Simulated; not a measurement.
# LiVO2: the spin model worked by hand

Given the computed couplings of LiVO2, work out by hand what they imply, and check the program's own numbers.

Calculated with an electronic-structure code; PBEsol with U = 3.2 eV on V d; plane-wave spin-polarised DFT, collinear, default PAW files, exchange couplings from one run's states.

In doubt: couplings from runs with rigid moments are approximate, which bears on exchange couplings and what follows from them.

**1. The starting structure**

It takes space group R-3m (No. 166, trigonal). Conventional cell: a = 2.837 Å, b = 2.837 Å, c = 14.773 Å, α = 90.00°, β = 90.00°, γ = 120.00°. Nearest to Li lie 6 O at 2.12 Å. V has 6 O at 1.98 Å nearest. O has 3 V at 1.98 Å and 3 Li at 2.12 Å nearest. Farther neighbours and most contacts between anions are not listed.

**2. The couplings**

The input, input.yaml:

```yaml
crystal:
  lattice:
    - [1.41865, 0.8190579594, 4.9244666667]
    - [-2.8373, 1.6381159188, 9.8489333334]
    - [-1.41865, -0.8190579594, 9.8489333334]
  atoms:
    - { symbol: Li, position: [0.0, 0.0, 0.0] }
    - { symbol: Li, position: [0.0, 0.5, 0.0] }
    - { symbol: V, position: [0.5, 0.0, 0.5], spin: 1.4 }
    - { symbol: V, position: [0.5, 0.5, 0.5], spin: -1.4 }
    - { symbol: O, position: [0.2418, 0.0, 0.2418] }
    - { symbol: O, position: [0.2418, 0.5, 0.2418] }
    - { symbol: O, position: [0.7582, 0.0, 0.7582] }
    - { symbol: O, position: [0.7582, 0.5, 0.7582] }
magnetization:
  spin_polarized: true
kpoints:
  mp_grid: { grid: [12, 6, 12] }
  band_path:
    path:
      - [0.0, 0.0, 0.0]
      - [0.0, -0.5, 0.0]
      - [0.5, 0.5, 1.0]
      - [0.5, 1.0, 1.0]
      - [0.0, 0.0, 0.0]
      - [0.5, 0.5, 0.5]
      - [0.5, 0.0, 0.5]
    npoints: 11
hamiltonian:
  xc: pbesol
  hubbard:
    sites: [{ species: V, l: d, u_eff: 3.2, starting_ns: occupation_matrices }]
scf:
  occupations: { method: fermi_dirac, width: 0.05 }
  lower_state_search: "off"
output:
  write_bands: true
  eigenstates:
    nscf_kmesh: { grid: [12, 6, 12] }
    top_band: c56
    exchange_couplings: { magnetic: [{ species: V }] }
checkpoint:
  read: ground.run
```

Started as:

```
$ dft run input.yaml --threads 2 --pin off --max-ram 5120MiB --backend cpu --events-out ev --progress --plain --runs-dir out
```

Numbers of over 12 decimals in the logs are rounded to 6 here.

What it wrote:

```text
[...]
k-point 1 ↑: bands = [... 24 lower, 8.5185, 8.7279, 10.1652, 10.3449, 12.4726, 13.5536, 14.8279, 15.0130, ... 6 higher]
  k-point 2 ↑: bands = [... 24 lower, 8.3750, 8.6014, 10.3540, 10.6540, 12.6227, 13.8047, 14.6311, 14.9596, ... 6 higher]
  k-point 435 ↓: bands = [... 24 lower, 8.1051, 8.1767, 10.1847, 10.6792, 12.8917, 13.2415, 14.6832, 14.9946, ... 6 higher]
Occupation matrices written to <dir>
[key lines of the parts left out:]
SCF converged after 10 iterations
Magnetization: -0.0000 μB (28.0000 up, 28.0000 down)
Free energy (F): -8423.299515 eV
Fermi energy:    11.710239 eV
```

Run time: 5.4 min. Hardware: 2 threads of Arm Neoverse V2, shared host; peak memory 2.6 GiB.

No rotation is typed; constrained moments failed or did not fit here, and the run fell back to rigid ones.

This run about the antiferromagnetic state, at rigid moments, gave the couplings below. The convention is E = −Σ J_ij e_i·e_j over ordered pairs of unit vectors, so every pair counts twice and J > 0 favours parallel moments. The V atoms that carry the moments see the same couplings, so one of them stands for all; s is +1 for neighbours whose moment is parallel in this state and −1 for opposed ones.

| distance (Å) | neighbours z | s | J (meV) |
| --- | --- | --- | --- |
| 2.84 | 2 | +1 | 2.92 |
| 2.84 | 4 | -1 | -8.78 |
| 4.91 | 2 | +1 | -0.179 |
| 4.91 | 4 | -1 | -0.451 |
| 5.19 | 2 | +1 | -0.0253 |
| 5.19 | 4 | -1 | -0.0532 |
| 5.67 | 4 | +1 | -0.279 |
| 5.67 | 2 | +1 | -0.949 |

Shells beyond 5.67 Å are left out: from this cut on the running sum stays, over the next shells, within 2.5 % of the sum out to 11.5 Å, so closeness to the program's value is partly built in; the exercise shows the formula.

**3. Mean-field temperature**

Replace the neighbours of one spin by their thermal mean, ⟨e_j⟩ = s_j m ẑ. Since each pair enters the energy twice, the spin feels E = −h e_z with h = 2 J₀ m and J₀ = Σ z s J. A classical unit vector in this field has m = L(h/k_BT), and the Langevin function starts as L(x) ≈ x/3. A solution with m ≠ 0 first appears where 2 J₀/(3 k_BT) = 1.

| distance (Å) | z × s × J | term (meV) | running J₀ (meV) | 2 J₀/3k_B (K) |
| --- | --- | --- | --- | --- |
| 2.84 | 2 × (+1) × (2.92) | 5.84 | 5.84 | 45.2 |
| 2.84 | 4 × (-1) × (-8.78) | 35.1 | 41.0 | 317 |
| 4.91 | 2 × (+1) × (-0.179) | -0.358 | 40.6 | 314 |
| 4.91 | 4 × (-1) × (-0.451) | 1.80 | 42.4 | 328 |
| 5.19 | 2 × (+1) × (-0.0253) | -0.0506 | 42.4 | 328 |
| 5.19 | 4 × (-1) × (-0.0532) | 0.213 | 42.6 | 329 |
| 5.67 | 4 × (+1) × (-0.279) | -1.12 | 41.5 | 321 |
| 5.67 | 2 × (+1) × (-0.949) | -1.90 | 39.6 | 306 |

With k_B = 0.08617 meV/K: T = 2 × 39.55 / (3 × 0.08617) = 306 K. The program, summing all shells, gives 306 K.

**4. Energies of other orders**

The energy of a collinear order is −Σ z s J a spin, with the signs s of that order. Summed by program over every pair out to 11.5 Å, against the free energies of self-consistent runs at a smearing of 0.05 eV (meV a magnetic atom, above «antiferro q=(0,1/2,1/2) +−»; q in fractions of the reciprocal vectors of the smallest cell):

| typed order | from the couplings | self-consistent | largest moment (μB) |
| --- | --- | --- | --- |
| antiferro q=(0,0,1/2) +− | 48.1 | 0.0891 | 1.43 |
| antiferro q=(1/2,1/2,1/2) +− | 73.6 | 63.2 | 1.50 |
| ferro + | 74.5 | 64.4 | 1.50 |

**5. Summary of results**

```json
{
 "J₀ from the table": "39.6 meV",
 "mean-field temperature by hand": "306 K",
 "mean-field temperature of the program": "306 K"
}
```

In words: The table gives J₀ = 39.6 meV and a mean-field temperature of 306 K, 0.068 % from the program's value. Summed by distance, the neighbours at 2.84 Å support the order most, with 41.0 meV. The negative terms, 4 of 8, work against the order and lower J₀ by 3.42 meV together. The couplings miss the energies of the other orders by up to 53895 %; leaving out the last 1 Å of pairs moves the sums by under 0.01 meV. Fluctuations lower the estimate: 102 K by Tyablikov, against 306 K in mean field.

What this leaves open: In sibling runs with other settings (the functional; 3 of 3 at rigid moments) the mean-field temperature, where this order stays the lowest by its couplings, runs from 269 to 329 K. This exercise is set only for crystals whose listed pairs give the program's mean-field value within 4 %, so that agreement is no test of the method. Temperatures are for classical spins of fixed length. Couplings at rigid moments can miss size and sign. The cell is a database entry; whether it is the phase that this substance takes at low temperature was not checked, so the results belong to this structure alone. Left out of this account: 3 Monte Carlo runs that failed a check (kept pairs that miss the full mean field or do not join the spins in all directions, a cold end out of equilibrium, or a doubtful anisotropy). The program's own search for lower states was off in the run that this rests on.

[Logs and program files are shortened in this print: banners, set-up blocks, solver, clock and traceback lines can be left out without a mark of their own.]

[Logs are printed without paths, hosts, clocks, repeated set-up lines and the standing remarks that a program may print on its own settings, such as how far it seeks lower states.]

[Hosts, paths, dates, database ids (printed as entryN), source tags and the programs' standing remarks are cut or masked in the printed files.]

[Where a cell is said to come from a database of computed structures, the database is the Materials Project.]
